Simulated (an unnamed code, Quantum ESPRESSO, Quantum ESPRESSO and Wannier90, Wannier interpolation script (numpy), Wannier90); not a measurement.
**Berry curvature and Hall response of MnGa**

Wanted: a Wannier model of MnGa with spin–orbit coupling, checked against the run, and its Hall response.

Program: Quantum ESPRESSO and Wannier90. Level of theory: PBE, plane waves, spinors with spin–orbit coupling; Wannier interpolation. Results are calculated unless marked as measured.

**1. The structure**

The structure is hexagonal, space group P-6m2 (No. 187). The conventional cell has a = 2.747 Å, b = 2.747 Å, c = 4.119 Å, α = 90.00°, β = 90.00°, γ = 120.00°. Mn has 6 Ga at 2.60 Å and 6 Mn at 2.75 Å nearest. Nearest to Ga lie 6 Mn at 2.60 Å and 6 Ga at 2.75 Å. Farther neighbours are not listed.

The cell is taken from the Materials Project. The cell comes from a database of computed structures and need not be a phase that has been made.

**2. SCF on spinors**

Anomalous and spin Hall currents need spin–orbit coupling here, so the states are spinors from the start. The run fixes the density and the energy scale for the windows of the Wannier step. With the coupling on, the direction of the moments lowers the symmetry and decides which components may be finite.

Starting order: parallel moments, majority spin along (0.00, 0.00, 1.00).

The input, scf.in:

```
&control
  calculation = 'scf', prefix = 'w', outdir = './tmp', pseudo_dir = './pseudo'
/
&system
  ibrav = 0, nat = 2, ntyp = 2
  ecutwfc = 82
  occupations = 'smearing', smearing = 'fd', degauss = 0.003675
  nbnd = 47
  noncolin = .true., lspinorb = .true.
  starting_magnetization(1) = 0.350, angle1(1) = 0.0000, angle2(1) = 0.0000
/
&electrons
  conv_thr = 1e-09, mixing_beta = 0.4, mixing_mode = 'plain', electron_maxstep = 100
/
CELL_PARAMETERS angstrom
 2.74740430 0.00000000 0.00000000
 -1.37370215 2.37932191 0.00000000
 0.00000000 0.00000000 4.11883800
ATOMIC_SPECIES
 Mn 1.0 Mn.upf
 Ga 1.0 Ga.upf
ATOMIC_POSITIONS crystal
 Mn 0.00000000 0.00000000 0.00000000
 Ga 0.33333333 0.66666667 0.50000000
K_POINTS automatic
 9 9 5 0 0 0
```

Started as:

```sh
OMP_NUM_THREADS=1 mpirun -n 2 pw.x -nk 2 -in scf.in > scf.out
```

What it wrote:

```text
[excerpt: banner, timings and solver notes left out]
Program PWSCF v.7.5 starts
     bravais-lattice index     =            0
     lattice parameter (alat)  =       5.1918  a.u.
     unit-cell volume          =     181.6967 (a.u.)^3
     number of atoms/cell      =            2
     number of atomic types    =            2
     number of electrons       =        28.00
     number of Kohn-Sham states=           47
     kinetic-energy cutoff     =      82.0000  Ry
     charge density cutoff     =     328.0000  Ry
     scf convergence threshold =      1.0E-09
     mixing beta               =       0.4000
     number of iterations used =            8  plain     mixing
     Exchange-correlation= PBE
                           (   1   4   3   4   0   0   0)
     Noncollinear calculation with spin-orbit
     celldm(1)=   5.191842  celldm(2)=   0.000000  celldm(3)=   0.000000
     celldm(4)=   0.000000  celldm(5)=   0.000000  celldm(6)=   0.000000
     crystal axes: (cart. coord. in units of alat)
               a(1) = (   1.000000   0.000000   0.000000 )
               a(2) = (  -0.500000   0.866025   0.000000 )
               a(3) = (   0.000000   0.000000   1.499174 )
     reciprocal axes: (cart. coord. in units 2 pi/alat)
               b(1) = (  1.000000  0.577350 -0.000000 )
               b(2) = (  0.000000  1.154701  0.000000 )
               b(3) = (  0.000000 -0.000000  0.667034 )
     PseudoPot. # 1 for Mn read from file:
     ./pseudo/Mn.upf
     Pseudo is Norm-conserving + core correction, Zval = 15.0
     Generated using ONCVPSP code by D. R. Hamann
     PseudoPot. # 2 for Ga read from file:
     ./pseudo/Ga.upf
     Pseudo is Norm-conserving + core correction, Zval = 13.0
     Generated using ONCVPSP code by D. R. Hamann
     atomic species   valence    mass     pseudopotential
     Mn               15.00     1.00000     Mn( 1.00)
     Ga               13.00     1.00000     Ga( 1.00)
     12 Sym. Ops. (no inversion) found
   Cartesian axes
     site n.     atom                  positions (alat units)
         1        Mn     tau(   1) = (   0.0000000   0.0000000   0.0000000  )
         2        Ga     tau(   2) = (  -0.0000000   0.5773503   0.7495872  )
     number of k points=    57  Fermi-Dirac smearing, width (Ry)=  0.0037
                       cart. coord. in units 2pi/alat
        k(    1) = (   0.0000000   0.0000000   0.0000000), wk =   0.0024691
        k(    2) = (   0.0000000   0.0000000   0.1334068), wk =   0.0049383
[... cut ...]
   -64.0312 -61.7729 -33.4297 -33.0820 -32.4722 -30.8156 -30.2918 -30.1460
     0.9396   0.9473   0.9736   0.9851   1.3678   1.3753   1.4056   1.4315
     1.4777   1.5059  12.1934  12.5195  12.6499  13.0572  13.1885  13.2101
    13.5444  13.8517  15.0438  15.9875  16.2062  16.3129  17.5636  17.6015
    17.7049  18.9778  23.5991  24.4018  24.4858  24.9258  24.9839  25.4446
    25.6446  26.1466  27.0009  27.5081  28.2041  28.7721  41.0704
          k =-0.3333 0.5774-0.1334 (  2259 PWs)   bands (ev):
   -64.0312 -61.7729 -33.4296 -33.0823 -32.4722 -30.8157 -30.2922 -30.1458
     0.9413   0.9485   0.9786   0.9792   1.3718   1.3800   1.3975   1.4323
     1.4839   1.5080  12.0592  12.5640  12.7933  13.0535  13.2683  13.5127
    13.5883  13.9309  14.7753  15.7209  16.6762  16.6906  17.1082  18.1237
    18.1774  18.4129  21.7302  22.7102  23.1098  23.1535  23.7132  23.7937
    28.0738  28.4320  29.4675  29.7762  30.6126  31.1502  40.8105
          k =-0.3333 0.5774-0.2668 (  2277 PWs)   bands (ev):
   -64.0312 -61.7729 -33.4295 -33.0828 -32.4722 -30.8158 -30.2928 -30.1456
     0.9425   0.9521   0.9682   0.9884   1.3785   1.3842   1.3876   1.4336
     1.4939   1.5115  11.8837  12.4822  12.6539  13.3362  13.4571  13.9886
    14.1834  14.3942  14.5770  15.4489  15.7527  17.0416  17.6038  17.6595
    19.0867  19.2208  19.7656  20.9260  21.2579  22.1066  22.1272  22.8269
    31.5496  31.7232  33.2818  33.4141  34.5355  35.0907  37.3528
     the Fermi energy is    15.9115 ev
!    total energy              =    -370.73229955 Ry
     estimated scf accuracy    <          7.9E-11 Ry
     smearing contrib. (-TS)   =      -0.00105086 Ry
     internal energy E=F+TS    =    -370.73124869 Ry
     The total energy is F=E-TS. E is the sum of the following terms:
     one-electron contribution =    -126.66871706 Ry
     hartree contribution      =      86.62971039 Ry
     xc contribution           =     -78.52230565 Ry
     ewald contribution        =    -252.16993636 Ry
     total magnetization       =    -0.00     0.00     2.09 Bohr mag/cell
     absolute magnetization    =     2.43 Bohr mag/cell
     convergence has been achieved in  18 iterations
     XML data file, charge density, pseudopotentials, collected wavefunctions
     Called by init_run:
     Called by electrons:
     Called by c_bands:
     Called by *egterg:
     Called by h_psi:
                                        0.00s GPU  (    2086 calls)
     General routines
     Parallel routines
=------------------------------------------------------------------------------=
   JOB DONE.
=------------------------------------------------------------------------------=
=------------------------------------------------------------------------------=
   JOB DONE.
=------------------------------------------------------------------------------=
```

Wall time 2.9 min (2 MPI ranks of Arm Neoverse V1, shared host); 5.9 min of CPU time.

Read from the output:

| Quantity | Value |
| --- | --- |
| Fermi energy | 15.91 eV |
| magnetization | 0, 0, 2.09 μB |
| absolute magnetization | 2.43 μB |

Spin moment in the sphere by atom:

| atom | x (μB) | y (μB) | z (μB) | size |
| --- | --- | --- | --- | --- |
| Mn1 | 0.00 | 0.00 | 2.20 | 2.20 |
| Ga2 | 0.00 | 0.00 | -0.09 | 0.09 |

The run ends ferromagnetic, in the typed pattern.

**3. Reference path**

A path that lies mostly off the mesh serves as the test of the interpolation.

The input, bands.in:

```
&control
  calculation = 'bands', prefix = 'w', outdir = './tmp', pseudo_dir = './pseudo', verbosity = 'low'
/
&system
  ibrav = 0, nat = 2, ntyp = 2
  ecutwfc = 82
  occupations = 'smearing', smearing = 'fd', degauss = 0.003675
  nbnd = 47
  noncolin = .true., lspinorb = .true.
  starting_magnetization(1) = 0.350, angle1(1) = 0.0000, angle2(1) = 0.0000
/
&electrons
  conv_thr = 1e-09, mixing_beta = 0.4, mixing_mode = 'plain', electron_maxstep = 100, diago_full_acc = .true.
/
CELL_PARAMETERS angstrom
 2.74740430 0.00000000 0.00000000
 -1.37370215 2.37932191 0.00000000
 0.00000000 0.00000000 4.11883800
ATOMIC_SPECIES
 Mn 1.0 Mn.upf
 Ga 1.0 Ga.upf
ATOMIC_POSITIONS crystal
 Mn 0.00000000 0.00000000 0.00000000
 Ga 0.33333333 0.66666667 0.50000000
K_POINTS crystal_b
6
 0.00000000 0.00000000 0.00000000 10
 0.50000000 -0.00000000 0.00000000 10
 0.33333333 0.33333333 0.00000000 10
 0.00000000 0.00000000 0.00000000 10
 0.00000000 0.00000000 0.50000000 10
 0.50000000 -0.00000000 0.50000000 10
```

Started as:

```sh
OMP_NUM_THREADS=1 mpirun -n 2 pw.x -nk 2 -in bands.in > bands.out
```

What it wrote:

```text
[excerpt: banner, timings and solver notes left out]
[banner, memory and clock lines left out]
     bravais-lattice index     =            0
     lattice parameter (alat)  =       5.1918  a.u.
     unit-cell volume          =     181.6967 (a.u.)^3
     number of atoms/cell      =            2
     number of atomic types    =            2
     number of electrons       =        28.00
     number of Kohn-Sham states=           47
     kinetic-energy cutoff     =      82.0000  Ry
     charge density cutoff     =     328.0000  Ry
     Exchange-correlation= PBE
[...]
k = 0.5000 0.2887 0.3335 (  2272 PWs)   bands (ev):
   -64.0347 -61.7766 -33.4199 -33.0853 -32.4513 -30.8108 -30.2961 -30.1166
     0.7921   0.8205   0.9459   0.9567   1.3637   1.3728   1.4822   1.5042
     1.6030   1.6201  10.6536  11.1901  12.4315  12.4579  12.5098  13.5784
    14.5410  14.6621  15.6070  15.6178  16.1302  16.5726  16.9487  17.0721
    18.3697  18.8713  20.4604  21.6580  25.4633  25.6479  27.9273  28.0837
    29.5193  29.9079  30.5980  30.6074  33.1479  33.3110  33.6338
     XML data file, pseudopotentials, collected wavefunctions
                                        0.00s GPU  (    1244 calls)
                                        0.00s GPU  (    1244 calls)
```

Run time: 70 s. Hardware: 2 MPI ranks.

**4. Non-self-consistent run**

This interface needs every point of a uniform mesh, without symmetry, and many empty states for the outer window.

The input, nscf.in:

```
&control
  calculation = 'nscf', prefix = 'w', outdir = './tmp', pseudo_dir = './pseudo', verbosity = 'low'
/
&system
  ibrav = 0, nat = 2, ntyp = 2
  ecutwfc = 82
  occupations = 'smearing', smearing = 'fd', degauss = 0.003675
  nbnd = 72
  noncolin = .true., lspinorb = .true.
  starting_magnetization(1) = 0.350, angle1(1) = 0.0000, angle2(1) = 0.0000
  nosym = .true., noinv = .true.
/
&electrons
  conv_thr = 1e-09, mixing_beta = 0.4, mixing_mode = 'plain', electron_maxstep = 100, diago_full_acc = .true.
/
CELL_PARAMETERS angstrom
 2.74740430 0.00000000 0.00000000
 -1.37370215 2.37932191 0.00000000
 0.00000000 0.00000000 4.11883800
ATOMIC_SPECIES
 Mn 1.0 Mn.upf
 Ga 1.0 Ga.upf
ATOMIC_POSITIONS crystal
 Mn 0.00000000 0.00000000 0.00000000
 Ga 0.33333333 0.66666667 0.50000000
K_POINTS crystal
144
 0.0000000000 0.0000000000 0.0000000000 0.00694444
 0.0000000000 0.0000000000 0.2500000000 0.00694444
 0.0000000000 0.0000000000 0.5000000000 0.00694444
 ... (the rest of the uniform mesh)
```

Started as:

```sh
OMP_NUM_THREADS=1 mpirun -n 2 pw.x -nk 2 -in nscf.in > nscf.out
```

What it wrote:

```text
[excerpt: banner, timings and solver notes left out]
[banner, memory and clock lines left out]
     bravais-lattice index     =            0
     lattice parameter (alat)  =       5.1918  a.u.
     unit-cell volume          =     181.6967 (a.u.)^3
     number of atoms/cell      =            2
     number of atomic types    =            2
     number of electrons       =        28.00
     number of Kohn-Sham states=           72
     kinetic-energy cutoff     =      82.0000  Ry
     charge density cutoff     =     328.0000  Ry
[...]
new r_m :   0.3903 (alat units)  2.0263 (a.u.) for type    2
     The potential is recalculated from file :
     ./tmp/w.save/charge-density
     Starting wfcs are   38 randomized atomic wfcs +   34 random wfcs
     Band Structure Calculation
     End of band structure calculation
     Number of k-points >= 100: set verbosity='high' to print the bands.
     the Fermi energy is    15.9741 ev
     (compare with:    15.9115 eV, computed in scf)
     XML data file, pseudopotentials, collected wavefunctions
                                        0.00s GPU  (    2437 calls)
                                        0.00s GPU  (    2437 calls)
```

It took 5.2 min on 2 MPI ranks.

**5. Overlaps, projections and spin matrices**

Overlaps between neighbouring points give spreads and the position operator; the spin matrices serve the spin current.

The input, pw2wan.in:

```
&inputpp
  outdir = './tmp', prefix = 'w', seedname = 'w'
  write_mmn = .true., write_amn = .true., write_spn = .true., spn_formatted = .true.
/
```

Started as:

```sh
OMP_NUM_THREADS=1 mpirun -n 2 pw2wannier90.x -in pw2wan.in > pw2wannier90.out
```

What it wrote:

```text
[excerpt: banner, timings and solver notes left out]
[banner, memory and clock lines left out]
     Reading nscf_save data
     ./tmp/w.save/
     IMPORTANT: XC functional enforced from input :
     Exchange-correlation= PBE
                           (   1   4   3   4   0   0   0)
     Any further DFT definition will be discarded
     Please, verify this is what you really want
     Reading collected, re-writing distributed wavefunctions
      Spin CASE ( non-collinear )
  Wannier mode is: standalone
  -----------------
  *** Reading nnkp
  -----------------
[...]
0.000000    0.000000    0.000000  1  1  1    1.000000
[... cut ...]
  *** Compute  A projections
  Number of local k points =      144
  AMN calculated
  ---------------
  *** Compute  M
  ---------------
  Number of local k points =      144
  MMN calculated
  ------------------
  *** Compute  Spin
  ------------------
  Number of local k points =      144
  SPIN calculated
  *** Orbital terms are not computed
  *** SHC terms are not computed
  ----------------
  *** Write bands
  ----------------
  *** Plot info is not printed
  *** Parity info is not printed
  ------------
  *** Stop pp
  ------------
     Internal routines:
     Internal routines:
```

Wall time 71 s (2 MPI ranks).

**6. A variant**

This run tests a mistake that is easy to make.

The input, w.win:

```
num_wann = 26
num_bands = 54
exclude_bands = 1-18
dis_win_max = 45.59
dis_froz_max = 18.91
dis_num_iter = 100
dis_conv_tol = 1e-7
dis_mix_ratio = 0.8
num_iter = 0
conv_tol = 1e-6
conv_window = 4
num_print_cycles = 50
guiding_centres = true
spinors = true
spn_formatted = true
write_u_matrices = true
spinor = true
begin projections
f=0.000000,0.000000,0.000000:s;p;d
f=0.333333,0.666667,0.500000:s;p
end projections
begin unit_cell_cart
ang
 2.74740430 0.00000000 0.00000000
 -1.37370215 2.37932191 0.00000000
 0.00000000 0.00000000 4.11883800
end unit_cell_cart
begin atoms_frac
Mn 0.00000000 0.00000000 0.00000000
Ga 0.33333333 0.66666667 0.50000000
end atoms_frac
mp_grid = 6 6 4
begin kpoints
 0.0000000000 0.0000000000 0.0000000000
 0.0000000000 0.0000000000 0.2500000000
 0.0000000000 0.0000000000 0.5000000000
 ... (the rest of the uniform mesh)
end kpoints
```

Started as:

```sh
OMP_NUM_THREADS=1 wannier90.x w > wannier90_bad.out
```

What it wrote:

```text
[excerpt: banners, tables of k-points and intermediate centres left out]
The following section of file w.win contained unrecognised keywords
 spinor = true
 Exiting.......
 Unrecognised keyword(s) in input file, see also output file
 (rank: 0)
```

The program refused the input before any cycle.

The program's message: “Unrecognised keyword(s) in input file, see also output file”

A key was misspelt on purpose.

Wannier90 stops at any keyword that it doesn't know. The line has to be spelt as in its list of keywords or removed.

**7. Wannier90**

The subspace is chosen for smoothness across the zone with the frozen states kept; with no localisation steps the functions are the projections of the trial orbitals on that subspace.

w.win, as its differences from that of step 6:

```diff
@@ -16,3 +16,2 @@
 write_u_matrices = true
-spinor = true
 begin projections
```

Started as:

```sh
OMP_NUM_THREADS=1 mpirun -n 2 wannier90.x w > wannier90.out
```

What it wrote:

```text
[excerpt: banners, tables of k-points and intermediate centres left out]
                                    SYSTEM
                                    ------
                              Lattice Vectors (Ang)
                    a_1     2.747404   0.000000   0.000000
                    a_2    -1.373702   2.379322   0.000000
                    a_3     0.000000   0.000000   4.118838
                   Unit Cell Volume:      26.92468  (Ang^3)
                        Reciprocal-Space Vectors (Ang^-1)
                    b_1     2.286953   1.320373  -0.000000
                    b_2     0.000000   2.640746   0.000000
                    b_3     0.000000  -0.000000   1.525475
 *----------------------------------------------------------------------------*
 |   Site       Fractional Coordinate          Cartesian Coordinate (Ang)     |
 +----------------------------------------------------------------------------+
 | mn   1   0.00000   0.00000   0.00000   |    0.00000   0.00000   0.00000    |
 | ga   1   0.33333   0.66667   0.50000   |   -0.00000   1.58621   2.05942    |
 *----------------------------------------------------------------------------*
                                ------------
                                K-POINT GRID
[... cut ...]
  WF centre and spread    8  (  0.000001,  0.205499, -0.000000 )     2.88204420
  WF centre and spread    9  ( -0.000000,  0.000000, -0.000000 )     0.61125075
  WF centre and spread   10  ( -0.000000,  0.000000,  0.000000 )     0.65627419
  WF centre and spread   11  ( -0.000000,  0.002413,  0.000000 )     0.59922014
  WF centre and spread   12  ( -0.000000,  0.012127, -0.000000 )     0.67953765
  WF centre and spread   13  ( -0.000000, -0.002438,  0.000000 )     0.59922088
  WF centre and spread   14  ( -0.000000, -0.012256, -0.000000 )     0.67953987
  WF centre and spread   15  (  0.000000,  0.000442, -0.000000 )     0.59813650
  WF centre and spread   16  (  0.000000,  0.000888,  0.000000 )     0.63844982
  WF centre and spread   17  (  0.000000, -0.000443, -0.000000 )     0.59813655
  WF centre and spread   18  ( -0.000000, -0.000889,  0.000000 )     0.63844988
  WF centre and spread   19  ( -0.000014,  1.586223,  2.059419 )     1.61855786
  WF centre and spread   20  ( -0.000014,  1.586223,  2.059419 )     1.57768699
  WF centre and spread   21  ( -0.000001,  1.586215,  2.059419 )     1.91472596
  WF centre and spread   22  ( -0.000001,  1.586215,  2.059419 )     1.86738528
  WF centre and spread   23  (  0.000013,  1.524769,  2.059419 )     1.72460166
  WF centre and spread   24  (  0.000013,  1.546838,  2.059419 )     1.70404969
  WF centre and spread   25  ( -0.000001,  1.650233,  2.059419 )     1.72467314
  WF centre and spread   26  ( -0.000001,  1.627193,  2.059419 )     1.70408101
  Sum of centres and spreads (  0.000001, 12.724366, 16.475352 )    40.66437198
         Spreads (Ang^2)       Omega I      =    22.983253497
        ================       Omega D      =     0.460112999
                               Omega OD     =    17.221005546
    Final Spread (Ang^2)       Omega Total  =    40.664372041
 Writing checkpoint file w.chk... done
 *---------------------------------------------------------------------------*
 |                               PLOTTING                                    |
 *---------------------------------------------------------------------------*
 *===========================================================================*
 *===========================================================================*
 All done: wannier90 exiting
```

Wannier90's subspace iteration was stopped at its cap, which is common practice; the check of the interpolation is the first test of the model.

This step gave:

| Property | Result |
| --- | --- |
| gauge-invariant spread | 22.98 Å² |
| diagonal spread | 0.4601 Å² |
| off-diagonal spread | 17.22 Å² |
| total spread | 40.66 Å² |

(Continued in part 2 of 3.)

[Logs and program files are shortened in this print: banners, set-up blocks, solver, clock and traceback lines can be left out without a mark of their own.]

[Logs are printed without paths, hosts, clocks, repeated set-up lines and the standing remarks that a program may print on its own settings, such as how far it seeks lower states.]

[Hosts, paths, dates, database ids (printed as entryN), source tags and the programs' standing remarks are cut or masked in the printed files.]

[Where a cell is said to come from a database of computed structures, the database is the Materials Project.]

[Lattice constants of own cells that a recipe calls measured were typed without a cited source.]
